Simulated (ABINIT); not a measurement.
# A GW chain in ABINIT: GaP (P6_3mc), part 3 of 3

Aim: the G0W0 gap of GaP (P6_3mc) on LDA, step by step.

ABINIT 10.8.3; LDA and many-body steps on it, plane waves. Known limits of the many-body steps: not at the basis limit; no spin-orbit coupling; coarse k mesh.

So far. Step 3 (Bands along the symmetry lines): The gap is 1.189 eV, as in the run before at this level. Step 4 (Empty states on the mesh, 3×3×2 mesh, 136 bands): On this mesh the gap is 1.189 eV.

## Step 5: Screening, 3×3×2 mesh, 124 bands, screening to 130.6 eV

The RPA dielectric matrix is built and inverted for each q.

This step: RPA screening on LDA, plane waves, norm-conserving pseudopotentials.

Input file run.abi:

```
acell 3*1.0 Angstrom
rprim 
  3.841718884622 -0.000000000005 0.000000000000
  -1.920859442307 3.327026148284 0.000000000000
  0.000000000000 0.000000000000 6.332932730000
ntypat 2
znucl 31 15
natom 4
typat 1 1 2 2
xred 
  0.666666666667 0.333333333333 0.500054490000
  0.333333333333 0.666666666667 0.000054490000
  0.666666666667 0.333333333333 0.873945510000
  0.333333333333 0.666666666667 0.373945510000
pp_dirpath "pseudos"
pseudos "Ga.upf, P.upf"
ecut 45
ngkpt 3 3 2
nshiftk 1
shiftk 0 0 0
kptopt 1
chksymbreak 0
istwfk *1
occopt 1
irdwfk 1
optdriver 3
nband 124
ecuteps 4.8
inclvkb 2
awtr 1
symchi 1
indata_prefix "in"
outdata_prefix "out"
tmpdata_prefix "tmp"
```

On the command line:

```
$ OMP_NUM_THREADS=1 mpirun -n 4 abinit run.abi > log
```

Numbers of over 12 decimals in the logs are rounded to 6 here.

The log of the run:

```text
.Version 10.8.3 of ABINIT. v10.8.2 released Aug 2026.

 Symmetries : space group P6_3 m c (#186); Bravais hP (primitive hexag.)
[... echo of the input left out ...]
== DATASET  1 ==================================================================
-   mpi_nproc: 4, omp_nthreads: 1 (-1 if OMP is not activated)

--- !DatasetInfo
iteration_state: {dtset: 1, }
dimensions: {natom: 4, nkpt: 6, mband: 124, nsppol: 1, nspinor: 1, nspden: 1, mpw: 7893, }
cutoff_energies: {ecut:  45.0, pawecutdg:  -1.0, }
electrons: {nelect:   5.20000000E+01, charge:   0.00000000E+00, occopt:   1.00000000E+00, tsmear:   1.00000000E-02, }

 SCREENING: Calculation of the susceptibility and dielectric matrices

 Based on a program developped by R.W. Godby, V. Olevano, G. Onida, and L. Reining.
 Incorporated in ABINIT by V. Olevano, G.-M. Rignanese, and M. Torrent.
.Using double precision arithmetic ; gwpc =  8

[... cell and pseudopotentials left out ...]
--------------------------------------------------------------------------------

 ==== K-mesh for the wavefunctions ====
 Number of points in the irreducible wedge :     6
[... list of points left out ...]
 Together with 12 symmetry operations and time-reversal symmetry
 yields    18 points in the full Brillouin Zone.

 ==== Q-mesh for the screening function ====
 Number of points in the irreducible wedge :     6
[... list of points left out ...]
 Together with 12 symmetry operations and time-reversal symmetry
 yields    18 points in the full Brillouin Zone.

 setmesh: FFT mesh size selected  =    25x   25x   48
          total number of points  =        30000

 vcoul_init : cutoff-mode = AUXILIARY_FUNCTION
 q-points for optical limit:   1
     1)      0.000010    0.000020    0.000030

- screening: taking advantage of time-reversal symmetry
- Maximum band index for partially occupied states nbvw = 26
- Remaining bands to be divided among processors   nbcw = 98
- Number of bands treated by each node ~24

 Number of electrons calculated from density =   52.0000; Expected =   52.0000
 average of density, n =  0.095196
 r_s =    1.3586
 omega_plasma =   29.7622 [eV]

 calculating chi0 at frequencies [eV] :
  1    0.000000E+00    0.000000E+00
  2    0.000000E+00    2.976224E+01

--------------------------------------------------------------------------------
  q-point number  1        q = ( 0.000000, 0.000000, 0.000000) [r.l.u.]
--------------------------------------------------------------------------------
[... chi0 elements left out ...]
 For q-point:  0.000010 0.000020 0.000030
  dielectric constant =  21.6190
  dielectric constant without local fields =  23.6189

  Average fulfillment of the sum rule on Im[epsilon] for q-point    1 :     36.32  [%]
[... wings left out ...]
  q-point number  2        q = ( 0.333333, 0.000000, 0.000000) [r.l.u.]
--------------------------------------------------------------------------------
[... chi0 elements left out ...]
  Average fulfillment of the sum rule on Im[epsilon] for q-point    2 :     38.53  [%]

 [... 4 further q-points ...]
```

Elapsed: 73 s, on 4 MPI ranks of Intel Xeon 6975P-C (Granite Rapids), shared host; peak memory 1.2 GiB.

This step gave:

```yaml
eps_infinity_with_local_fields_on_this_mesh_along_the_program_s_q_direction: 21.62
the_same_without_local_fields: 23.62
plasma_frequency: 29.76 eV
plane_waves_in_the_screening_matrix: 287
```

Local fields lower ε∞ by 8 %. On a Γ-centred mesh this coarse the value itself is usually too large, while a short band sum pulls it down.

## Step 6: Self-energy, 3×3×2 mesh, 124 bands, screening to 130.6 eV

The self-energy is evaluated for the states that the input lists, and the levels follow from it, in one-shot runs by the linearised quasiparticle equation.

This step: G0W0 on LDA, plane waves, norm-conserving pseudopotentials.

run.abi, as its differences from that of step 5:

```diff
@@ -25,8 +25,15 @@
 irdwfk 1
-optdriver 3
+optdriver 4
 nband 124
+gwcalctyp 0
+ecutsigx 45
+symsigma 1
+nkptgw 1
+kptgw 
+  0.0000000000 0.0000000000 0.0000000000
+bdgw 
+  25 28
 ecuteps 4.8
-inclvkb 2
-awtr 1
-symchi 1
+irdscr 1
+ppmodel 1
 indata_prefix "in"
```

The log of the run:

```text
.Version 10.8.3 of ABINIT. v10.8.2 released Aug 2026.

 Symmetries : space group P6_3 m c (#186); Bravais hP (primitive hexag.)
[... echo of the input left out ...]
== DATASET  1 ==================================================================
-   mpi_nproc: 4, omp_nthreads: 1 (-1 if OMP is not activated)

--- !DatasetInfo
iteration_state: {dtset: 1, }
dimensions: {natom: 4, nkpt: 6, mband: 124, nsppol: 1, nspinor: 1, nspden: 1, mpw: 7893, }
cutoff_energies: {ecut:  45.0, pawecutdg:  -1.0, }
electrons: {nelect:   5.20000000E+01, charge:   0.00000000E+00, occopt:   1.00000000E+00, tsmear:   1.00000000E-02, }

 SIGMA: Calculation of the GW corrections

 Based on a program developped by R.W. Godby, V. Olevano, G. Onida, and L. Reining.
 Incorporated in ABINIT by V. Olevano, G.-M. Rignanese, and M. Torrent.
.Using double precision arithmetic ; gwpc =  8

[... cell and pseudopotentials left out ...]
--------------------------------------------------------------------------------

 ==== K-mesh for the wavefunctions ====
 Number of points in the irreducible wedge :     6
[... list of points left out ...]
 Together with 12 symmetry operations and time-reversal symmetry
 yields    18 points in the full Brillouin Zone.

 ==== Q-mesh for screening function ====
 Number of points in the irreducible wedge :     6
[... list of points left out ...]
 Together with 12 symmetry operations and time-reversal symmetry
 yields    18 points in the full Brillouin Zone.

 vcoul_init : cutoff-mode = AUXILIARY_FUNCTION
 q-points for optical limit:   1
     1)      0.000010    0.000020    0.000030
 setmesh: FFT mesh size selected  =    45x   45x   80
          total number of points  =       162000

 Number of electrons calculated from density =   52.0000; Expected =   52.0000
 average of density, n =  0.095196
 r_s =    1.3586
 omega_plasma =   29.7622 [eV]

 === KS Band Gaps ===
  >>>> For spin  1
   Minimum direct gap =   1.1884 [eV], located at k-point      :   0.0000  0.0000  0.0000
   Fundamental gap    =   1.1884 [eV], Top of valence bands at :   0.0000  0.0000  0.0000
                                       Bottom of conduction at :   0.0000  0.0000  0.0000
 SIGMA fundamental parameters:
 PLASMON POLE MODEL  1
 number of plane-waves for SigmaX                 7825
 number of plane-waves for SigmaC and W            287
 number of plane-waves for wavefunctions          7825
 number of bands                                   124
 number of independent spin polarizations            1
 number of spinorial components                      1
 number of k-points in IBZ                           6
 number of q-points in IBZ                           6
 number of symmetry operations                      12
 number of k-points in BZ                           18
 number of q-points in BZ                           18
 number of frequencies for dSigma/dE                 9
 frequency step for dSigma/dE [eV]                0.25
 number of omega for Sigma on real axis              0
 max omega for Sigma on real axis  [eV]           0.00
 zcut for avoiding poles [eV]                     0.10

 EPSILON^-1 parameters (SCR file):
 dimension of the eps^-1 matrix on file            287
 dimension of the eps^-1 matrix used               287
 number of plane-waves for wavefunctions          7825
 number of bands                                   124
 number of q-points in IBZ                           6
 number of frequencies                               2
 number of real frequencies                          1
 number of imag frequencies                          1

 matrix elements of self-energy operator (all in [eV])

 Perturbative Calculation

--- !SelfEnergy_ee
iteration_state: {dtset: 1, }
kpoint     : [   0.000,    0.000,    0.000, ]
spin       : 1
KS_gap     :    1.188
QP_gap     :    2.196
Delta_QP_KS:    1.008
data: !SigmaeeData |
     Band     E0 <VxcDFT>   SigX SigC(E0)      Z dSigC/dE  Sig(E)    E-E0       E
       25   5.178 -13.249 -15.208   1.527   0.782  -0.279 -13.587  -0.337   4.841
       26   5.178 -13.249 -15.208   1.527   0.782  -0.279 -13.587  -0.337   4.841
       27   6.366 -12.238  -7.446  -3.951   0.798  -0.254 -11.567   0.671   7.037
       28   6.783 -13.132  -8.164  -4.020   0.790  -0.266 -12.383   0.748   7.532

== END DATASET(S) ==============================================================
================================================================================

 -outvars: echo values of variables after computation  --------
           etotal      0.0000000000E+00
            nband         124
             nkpt           6
          spgroup         186
 [... the other variables as echoed above ...]

 Calculation completed.
```

Elapsed: 8.8 s, on 4 MPI ranks; peak memory 0.93 GiB.

This step gave:

* G0W0 gap on the points computed: 2.196 eV
* starting gap on the mesh: 1.189 eV
* k of the valence top: 0, 0, 0
* k of the conduction bottom: 0, 0, 0
* Z at the valence top: 0.782
* Z at the conduction bottom: 0.798
* least direct G0W0 gap on the computed points: 2.196 eV

The gap on the mesh goes from 1.19 eV to 2.20 eV, a correction of +1.01 eV.

Limits: finite bands, cutoff and mesh; no spin-orbit coupling; coarse k mesh. v1 is the top filled band, c1 the lowest empty one. The levels before and after the correction (eV, zero at the valence-band top of each column):

|  | conduction bottom | valence top |
| --- | --- | --- |
| Kohn-Sham | 1.19 | 0.00 |
| G0W0 | 2.20 | 0.00 |

|  | level | energy (eV) |
| --- | --- | --- |
| Kohn-Sham | Γ v2-v1 | 0.000 |
| Kohn-Sham | Γ c1 | 1.189 |
| Kohn-Sham | Γ c2 | 1.605 |
| G0W0 | Γ v2-v1 | 0.000 |
| G0W0 | Γ c1 | 2.196 |
| G0W0 | Γ c2 | 2.691 |

## Step 7: Where the time went

Times are wall times on 4 MPI ranks of Intel Xeon 6975P-C (Granite Rapids), shared host, good to a factor of about two.

| step | time | share | memory (GiB) |
| --- | --- | --- | --- |
| ground state | 1.9 min | 23 % | 0.48 |
| bands along the symmetry lines | 2.6 min | 32 % | 0.63 |
| empty states on the mesh | 2.2 min | 27 % | 0.45 |
| screening | 73 s | 15 % | 1.2 |
| self-energy | 8.8 s | 2 % | 0.93 |

## Step 8: Outcome

```yaml
lda_gap: 1.19 eV, direct
g0w0_gap_on_the_mesh: 2.20 eV
gw_settings: 3×3×2 mesh, 124 bands, screening to 130.6 eV, Godby-Needs plasmon pole
known_limits: not at the basis limit; no spin-orbit coupling; coarse k mesh
```

**Reading.** G0W0 moves the gap on the mesh from 1.19 eV to 2.20 eV (+1.01 eV), with Z of 0.78 and 0.80 at the edges. Local fields lower the RPA ε∞ on this mesh from 23.62 to 21.62; a Γ-centred mesh this coarse tends to raise both, most where the direct gap is narrow, while a short band sum lowers them. Only 1 of the mesh's irreducible points was corrected, so a valley elsewhere could overtake. Bands and cutoff are finite, so the gap is not at the basis limit. The miss can reach some tenths of an eV and take either sign; the mesh is an error of its own. In the G0W0 run levels were corrected at 1 k point alone, so a gap called «on the mesh» is the least over those, and an edge elsewhere would be missed. The 3×3×2 mesh is coarse for this cell, which bears on the long-range parts of exchange and screening. The many-body steps are scalar-relativistic: spin-orbit coupling is not in them.

[Paths, hosts, dates, memory and timing lines, banners, echoed tables and standing remarks are left out of the program output.]

[Logs are printed without paths, hosts, clocks, repeated set-up lines and the standing remarks that a program may print on its own settings, such as how far it seeks lower states.]

[Runs of the session that timed out or met a known fault of the program may be left out.]

[Hosts, paths, dates, database ids (printed as entryN), source tags and the programs' standing remarks are cut or masked in the printed files.]

[G0W0 gaps are taken among the corrected bands and points alone; a level outside them can change the order at an edge.]

[Where the unnamed code stands beside ABINIT at settings called matched, ABINIT's density can come from a denser mesh and the files from another edition; pairs whose starting gaps differed by over 0.03 eV were left out, so agreement reads better than it is.]
